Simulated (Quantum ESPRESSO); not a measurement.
# Band extrema and thermoelectric coefficients of CdTe, part 2 of 4

Aim: where do the bands of CdTe have their extrema, how heavy are electrons and holes, and what Seebeck coefficient follows?

Quantum ESPRESSO 7.5; DFT LDA, scalar-relativistic, plane waves, GBRV ultrasoft pseudopotentials.

So far, gap on the ground-state mesh (eV): step 2 (a first look on a coarse mesh) 0.598.

The database entry behind the starting cell differs from later determinations by our own check (an axis about 1.1 % short against later determinations), so it need not match the best structure at ambient conditions.

### Step 3. Ground state

The self-consistent density of the unstrained cell, on which its band runs build.

The input, scf.in:

```
&CONTROL
  calculation = 'scf'
  prefix      = 'x'
  outdir      = './tmp'
  pseudo_dir  = './pseudo'
  tprnfor     = .true.
  tstress     = .true.
/
&SYSTEM
  ibrav       = 0
  nat         = 2
  ntyp        = 2
  ecutwfc     = 40.0
  ecutrho     = 240.0
  occupations = 'fixed'
  nbnd        = 11
/
&ELECTRONS
  conv_thr         = 1.0d-12
  mixing_beta      = 0.7
  electron_maxstep = 100
/
ATOMIC_SPECIES
 Cd    112.4140  Cd.upf
 Te    127.6000  Te.upf
CELL_PARAMETERS angstrom
     0.000000000    3.205000000    3.205000000
     3.205000000    0.000000000    3.205000000
     3.205000000    3.205000000    0.000000000
ATOMIC_POSITIONS crystal
 Cd     0.000000000   0.000000000   0.000000000
 Te     0.250000000   0.250000000   0.250000000
K_POINTS automatic
 8 8 8 0 0 0
```

Run with:

```bash
> OMP_NUM_THREADS=1 mpirun -n 4 pw.x -nk 4 -in scf.in > scf.out
```

What it wrote:

```text
[banner, memory and clock lines left out]
Program PWSCF v.7.5

     Message from routine setup:
     using ibrav=0 with symmetry is DISCOURAGED, use correct ibrav instead

     G-vector sticks info

     bravais-lattice index     =            0
     lattice parameter (alat)  =       8.5653  a.u.
     unit-cell volume          =     444.3352 (a.u.)^3
     number of atoms/cell      =            2
     number of atomic types    =            2
     number of electrons       =        18.00
     number of Kohn-Sham states=           11
     kinetic-energy cutoff     =      40.0000  Ry
     charge density cutoff     =     240.0000  Ry
     scf convergence threshold =      1.0E-12
     mixing beta               =       0.7000
     number of iterations used =            8  plain     mixing
     Exchange-correlation= SLA  PZ   NOGX NOGC
                           (   1   1   0   0   0   0   0)

     celldm(1)=   8.565287  celldm(2)=   0.000000  celldm(3)=   0.000000
     celldm(4)=   0.000000  celldm(5)=   0.000000  celldm(6)=   0.000000

     crystal axes: (cart. coord. in units of alat)
               a(1) = (   0.000000   0.707107   0.707107 )
               a(2) = (   0.707107   0.000000   0.707107 )
               a(3) = (   0.707107   0.707107   0.000000 )

     reciprocal axes: (cart. coord. in units 2 pi/alat)
               b(1) = ( -0.707107  0.707107  0.707107 )
               b(2) = (  0.707107 -0.707107  0.707107 )
               b(3) = (  0.707107  0.707107 -0.707107 )

     PseudoPot. # 1 for Cd read from file:
     ./pseudo/Cd.upf
     Pseudo is Ultrasoft + core correction, Zval = 12.0
     Using radial grid of  889 points,  6 beta functions with:
                l(1) =   0
                l(2) =   0
                l(3) =   1
                l(4) =   1
                l(5) =   2
                l(6) =   2
     Q(r) pseudized with  6 coefficients,  rinner =    1.000   1.000   1.000
                                                       1.000   1.000

     PseudoPot. # 2 for Te read from file:
     ./pseudo/Te.upf
     Pseudo is Ultrasoft + core correction, Zval =  6.0
     Using radial grid of  891 points,  5 beta functions with:
                l(1) =   0
                l(2) =   0
                l(3) =   1
                l(4) =   1
                l(5) =   2
     Q(r) pseudized with  6 coefficients,  rinner =    1.800   1.800   1.800
                                                       1.800   1.800

     atomic species   valence    mass     pseudopotential
     Cd               12.00   112.41400     Cd( 1.00)
     Te                6.00   127.60000     Te( 1.00)

     24 Sym. Ops. (no inversion) found

   Cartesian axes

     site n.     atom                  positions (alat units)
         1        Cd     tau(   1) = (   0.0000000   0.0000000   0.0000000  )
         2        Te     tau(   2) = (   0.3535534   0.3535534   0.3535534  )

     number of k points=    29
                       cart. coord. in units 2pi/alat
        k(    1) = (   0.0000000   0.0000000   0.0000000), wk =   0.0039062
        k(    2) = (   0.0883883   0.0883883  -0.0883883), wk =   0.0312500
        k(    3) = (   0.1767767   0.1767767  -0.1767767), wk =   0.0312500
        k(    4) = (   0.2651650   0.2651650  -0.2651650), wk =   0.0312500
        k(    5) = (  -0.3535534  -0.3535534   0.3535534), wk =   0.0156250
        k(    6) = (   0.1767767   0.0000000   0.0000000), wk =   0.0234375
        k(    7) = (   0.2651650   0.0883883  -0.0883883), wk =   0.0937500
        k(    8) = (   0.3535534   0.1767767  -0.1767767), wk =   0.0937500
        k(    9) = (  -0.2651650  -0.4419417   0.4419417), wk =   0.0937500
        k(   10) = (  -0.1767767  -0.3535534   0.3535534), wk =   0.0937500
        k(   11) = (  -0.0883883  -0.2651650   0.2651650), wk =   0.0937500
        k(   12) = (   0.0000000  -0.1767767   0.1767767), wk =   0.0468750
        k(   13) = (   0.3535534   0.0000000   0.0000000), wk =   0.0234375
        k(   14) = (   0.4419417   0.0883883  -0.0883883), wk =   0.0937500
        k(   15) = (  -0.1767767  -0.5303301   0.5303301), wk =   0.0937500
        k(   16) = (  -0.0883883  -0.4419417   0.4419417), wk =   0.0937500
[...]
k(   22) = (   0.3535534   0.1767767   0.0000000), wk =   0.0937500
        k(   23) = (  -0.2651650  -0.4419417   0.6187184), wk =   0.1875000
        k(   24) = (  -0.1767767  -0.3535534   0.5303301), wk =   0.0937500
        k(   25) = (  -0.1767767  -0.5303301   0.7071068), wk =   0.0937500
        k(   26) = (  -0.0883883  -0.4419417   0.6187184), wk =   0.1875000
        k(   27) = (   0.0000000  -0.3535534   0.5303301), wk =   0.0937500
        k(   28) = (  -0.7071068   0.1767767  -0.0000000), wk =   0.0468750
        k(   29) = (  -0.7071068   0.3535534   0.0000000), wk =   0.0234375

     Dense  grid:    27941 G-vectors     FFT dimensions: (  45,  45,  45)

     Smooth grid:    15089 G-vectors     FFT dimensions: (  36,  36,  36)

     Initial potential from superposition of free atoms

     starting charge      17.4998, renormalised to      18.0000

     negative rho (up, down):  2.129E-02 0.000E+00
     Starting wfcs are   13 randomized atomic wfcs

     per-process dynamical memory:    33.0 Mb

     Self-consistent Calculation

     iteration #  1     ecut=    40.00 Ry     beta= 0.70
     Davidson diagonalization with overlap
     ethr =  1.00E-02,  avg # of iterations =  2.4

     Threshold (ethr) on eigenvalues was too large:
     Diagonalizing with lowered threshold

     Davidson diagonalization with overlap
     ethr =  4.34E-04,  avg # of iterations =  2.0

     negative rho (up, down):  2.050E-02 0.000E+00

     total energy              =    -141.07590733 Ry
     estimated scf accuracy    <       0.08119310 Ry

     iteration #  2     ecut=    40.00 Ry     beta= 0.70
     Davidson diagonalization with overlap
     ethr =  4.51E-04,  avg # of iterations =  2.0

     negative rho (up, down):  2.113E-02 0.000E+00

     total energy              =    -141.10508972 Ry
     estimated scf accuracy    <       0.03981844 Ry

     iteration #  3     ecut=    40.00 Ry     beta= 0.70
     Davidson diagonalization with overlap
     ethr =  2.21E-04,  avg # of iterations =  2.0

     negative rho (up, down):  2.133E-02 0.000E+00

     total energy              =    -141.11223900 Ry
     estimated scf accuracy    <       0.00044737 Ry

     iteration #  4     ecut=    40.00 Ry     beta= 0.70
     Davidson diagonalization with overlap
     ethr =  2.49E-06,  avg # of iterations =  7.1

     negative rho (up, down):  2.133E-02 0.000E+00

[...]
negative rho (up, down):  2.136E-02 0.000E+00

     total energy              =    -141.11254489 Ry
     estimated scf accuracy    <       0.00001025 Ry

     iteration #  7     ecut=    40.00 Ry     beta= 0.70
     Davidson diagonalization with overlap
     ethr =  1.84E-08,  avg # of iterations =  2.0

     negative rho (up, down):  2.137E-02 0.000E+00

     total energy              =    -141.11254442 Ry
     estimated scf accuracy    <       0.00000223 Ry

     iteration #  8     ecut=    40.00 Ry     beta= 0.70
     Davidson diagonalization with overlap
     ethr =  1.24E-08,  avg # of iterations =  2.0

     negative rho (up, down):  2.137E-02 0.000E+00

     total energy              =    -141.11254491 Ry
     estimated scf accuracy    <       0.00000002 Ry

     iteration #  9     ecut=    40.00 Ry     beta= 0.70
     Davidson diagonalization with overlap
     ethr =  8.47E-11,  avg # of iterations =  7.0

     negative rho (up, down):  2.137E-02 0.000E+00

     total energy              =    -141.11254495 Ry
     estimated scf accuracy    <          3.6E-09 Ry

     iteration # 10     ecut=    40.00 Ry     beta= 0.70
     Davidson diagonalization with overlap
     ethr =  2.03E-11,  avg # of iterations =  1.3

     negative rho (up, down):  2.137E-02 0.000E+00

     total energy              =    -141.11254495 Ry
     estimated scf accuracy    <          2.3E-09 Ry

     iteration # 11     ecut=    40.00 Ry     beta= 0.70
     Davidson diagonalization with overlap
     ethr =  1.30E-11,  avg # of iterations =  2.0

     negative rho (up, down):  2.137E-02 0.000E+00

     total energy              =    -141.11254495 Ry
     estimated scf accuracy    <          5.7E-11 Ry

     iteration # 12     ecut=    40.00 Ry     beta= 0.70
     Davidson diagonalization with overlap
     ethr =  3.17E-13,  avg # of iterations =  6.3

     negative rho (up, down):  2.137E-02 0.000E+00

     total energy              =    -141.11254495 Ry
     estimated scf accuracy    <          5.1E-12 Ry

     iteration # 13     ecut=    40.00 Ry     beta= 0.70
     Davidson diagonalization with overlap
     ethr =  1.00E-13,  avg # of iterations =  1.8

     negative rho (up, down):  2.137E-02 0.000E+00

     End of self-consistent calculation

          k = 0.0000 0.0000 0.0000 (  1917 PWs)   bands (ev):

    -6.2524  -3.1146  -3.1146  -3.1146  -2.8239  -2.8239   5.2404   5.2404
     5.2404   5.8411   9.6838

          k = 0.0884 0.0884-0.0884 (  1889 PWs)   bands (ev):

    -6.1876  -3.1020  -3.1020  -3.0693  -2.8245  -2.8245   3.9145   5.0879
     5.0879   6.7769   9.6761

          k = 0.1768 0.1768-0.1768 (  1898 PWs)   bands (ev):

    -6.0294  -3.0743  -3.0743  -2.9126  -2.8229  -2.8229   2.3402   4.7692
     4.7692   7.0785  10.2795

          k = 0.2652 0.2652-0.2652 (  1901 PWs)   bands (ev):

    -5.8702  -3.0515  -3.0515  -2.8152  -2.8152  -2.6398   1.0663   4.4975
     4.4975   6.9511  10.3464

          k =-0.3536-0.3536 0.3536 (  1892 PWs)   bands (ev):

    -5.8047  -3.0439  -3.0439  -2.8098  -2.8098  -2.4580   0.5252   4.3946
     4.3946   6.8788  10.3094

          k = 0.1768 0.0000 0.0000 (  1900 PWs)   bands (ev):

    -6.1662  -3.0899  -3.0899  -3.0706  -2.8316  -2.8176   3.8895   4.8252
     4.8252   7.2141   9.0403

          k = 0.2652 0.0884-0.0884 (  1910 PWs)   bands (ev):

    -6.0393  -3.0698  -3.0606  -2.9612  -2.8292  -2.8121   2.7152   4.4637
     4.4919   7.7430   9.0614

          k = 0.3536 0.1768-0.1768 (  1898 PWs)   bands (ev):

    -5.8808  -3.0479  -3.0350  -2.8518  -2.8066  -2.6878   1.4471   4.0750
     4.2161   7.7027   9.7330

          k =-0.2652-0.4419 0.4419 (  1898 PWs)   bands (ev):

    -5.7852  -3.0354  -3.0261  -2.8282  -2.8076  -2.4452   0.6652   3.7517
     4.1840   7.6060   9.8924

          k =-0.1768-0.3536 0.3536 (  1903 PWs)   bands (ev):

    -5.8067  -3.0347  -3.0342  -2.8199  -2.8189  -2.5068   0.8434   3.6505
     4.3768   7.6286  10.0461

          k =-0.0884-0.2652 0.2652 (  1902 PWs)   bands (ev):

    -5.9334  -3.0582  -3.0473  -2.8414  -2.8317  -2.7622   1.8379   3.8376
     4.7180   7.7115  10.1523

          k = 0.0000-0.1768 0.1768 (  1907 PWs)   bands (ev):

    -6.0917  -3.0878  -3.0742  -2.9945  -2.8317  -2.8160   3.0619   4.3806
     5.0337   7.4366   9.5623

          k = 0.3536 0.0000 0.0000 (  1924 PWs)   bands (ev):

    -5.9567  -3.0268  -3.0268  -2.9534  -2.8054  -2.8027   2.4220   4.0543
     4.0543   8.0644   8.3771

          k = 0.4419 0.0884-0.0884 (  1904 PWs)   bands (ev):

    -5.8307  -3.0085  -2.9954  -2.9058  -2.7966  -2.6540   1.5998   3.5588
     3.7764   8.0512   8.6778

          k =-0.1768-0.5303 0.5303 (  1891 PWs)   bands (ev):

    -5.7371  -3.0068  -2.9833  -2.8711  -2.8003  -2.4063   0.9087   2.9855
     3.7432   8.0490   9.6460

          k =-0.0884-0.4419 0.4419 (  1889 PWs)   bands (ev):

    -5.7285  -3.0117  -2.9935  -2.8426  -2.8167  -2.3472   0.8175   2.6790
     3.9666   8.1761  10.1354

          k = 0.0000-0.3536 0.3536 (  1915 PWs)   bands (ev):

[...]
k = 0.5303-0.0000 0.0000 (  1908 PWs)   bands (ev):

[...]
k =-0.0884-0.6187 0.6187 (  1891 PWs)   bands (ev):

[...]
k = 0.0000-0.5303 0.5303 (  1890 PWs)   bands (ev):

[...]
k =-0.7071 0.0000 0.0000 (  1868 PWs)   bands (ev):

[...]
k = 0.3536 0.1768 0.0000 (  1903 PWs)   bands (ev):

    -5.9126  -3.0427  -3.0292  -2.8855  -2.8109  -2.7498   1.9737   3.6118
     4.3439   8.3058   9.0387

          k =-0.2652-0.4419 0.6187 (  1899 PWs)   bands (ev):

    -5.7874  -3.0209  -3.0088  -2.8558  -2.8087  -2.5123   1.1329   3.1279
     4.0180   8.4135   9.6477

          k =-0.1768-0.3536 0.5303 (  1894 PWs)   bands (ev):

    -5.7365  -3.0157  -3.0002  -2.8403  -2.8135  -2.3564   0.7288   3.0017
     3.8585   8.3890   9.6598

          k =-0.1768-0.5303 0.7071 (  1906 PWs)   bands (ev):

    -5.7377  -2.9836  -2.9781  -2.8941  -2.7962  -2.4555   1.1033   3.0723
     3.4667   8.4357   8.6436

          k =-0.0884-0.4419 0.6187 (  1890 PWs)   bands (ev):

    -5.6882  -2.9876  -2.9692  -2.8669  -2.8084  -2.2792   0.8115   2.6353
     3.3378   8.6059   9.6729

          k = 0.0000-0.3536 0.5303 (  1887 PWs)   bands (ev):

    -5.7086  -2.9988  -2.9824  -2.8511  -2.8176  -2.3177   0.8935   2.5405
     3.6018   8.7864  10.0910

          k =-0.7071 0.1768-0.0000 (  1890 PWs)   bands (ev):

    -5.6676  -2.9637  -2.9529  -2.8936  -2.7944  -2.2678   0.7270   2.9725
     3.0158   8.3395   8.4317

          k =-0.7071 0.3536 0.0000 (  1888 PWs)   bands (ev):

    -5.6685  -2.9755  -2.9700  -2.8565  -2.8189  -2.2189   0.7878   2.7416
     2.8342   9.4746   9.7755

     highest occupied, lowest unoccupied level (ev):     5.2404    5.8411

!    total energy              =    -141.11254495 Ry
     estimated scf accuracy    <          6.4E-13 Ry

     The total energy is the sum of the following terms:
     one-electron contribution =     -45.25169071 Ry
     hartree contribution      =      35.21790362 Ry
     xc contribution           =     -53.41486502 Ry
     ewald contribution        =     -77.66389284 Ry

     convergence has been achieved in  13 iterations

     negative rho (up, down):  2.137E-02 0.000E+00

     Forces acting on atoms (cartesian axes, Ry/au):

     atom    1 type  1   force =     0.00000000    0.00000000   -0.00000000
     atom    2 type  2   force =    -0.00000000   -0.00000000    0.00000000

     Total force =     0.000000     Total SCF correction =     0.000000

     Computing stress (Cartesian axis) and pressure

     negative rho (up, down):  2.137E-02 0.000E+00
          total   stress  (Ry/bohr**3)                   (kbar)     P=        1.55
   0.00001053  -0.00000000  -0.00000000            1.55       -0.00       -0.00
   0.00000000   0.00001053   0.00000000            0.00        1.55        0.00
  -0.00000000  -0.00000000   0.00001053           -0.00       -0.00        1.55

     XML data file, charge density, pseudopotentials, collected wavefunctions
```

It took 6 s on 4 MPI ranks of Arm Neoverse V2, shared host; peak memory 0.08 GiB; 23 s of CPU time.

This step gave:

| Quantity | Value |
| --- | --- |
| free energy | -1919.9340 eV |
| energy per atom | -959.9670 eV |
| pressure | 0.155 GPa |
| gap on the ground-state mesh | 0.6007 eV |

At this level the gap is 0.60 eV on the k-mesh of the self-consistent run, which can miss the band edges.

[end of part 2 of 4]

[Launcher and loader lines and one remark on files are left out of these logs.]

[Logs are printed without paths, hosts, clocks, repeated set-up lines and the standing remarks that a program may print on its own settings, such as how far it seeks lower states.]

[Hosts, paths, dates, database ids (printed as entryN), source tags and the programs' standing remarks are cut or masked in the printed files.]
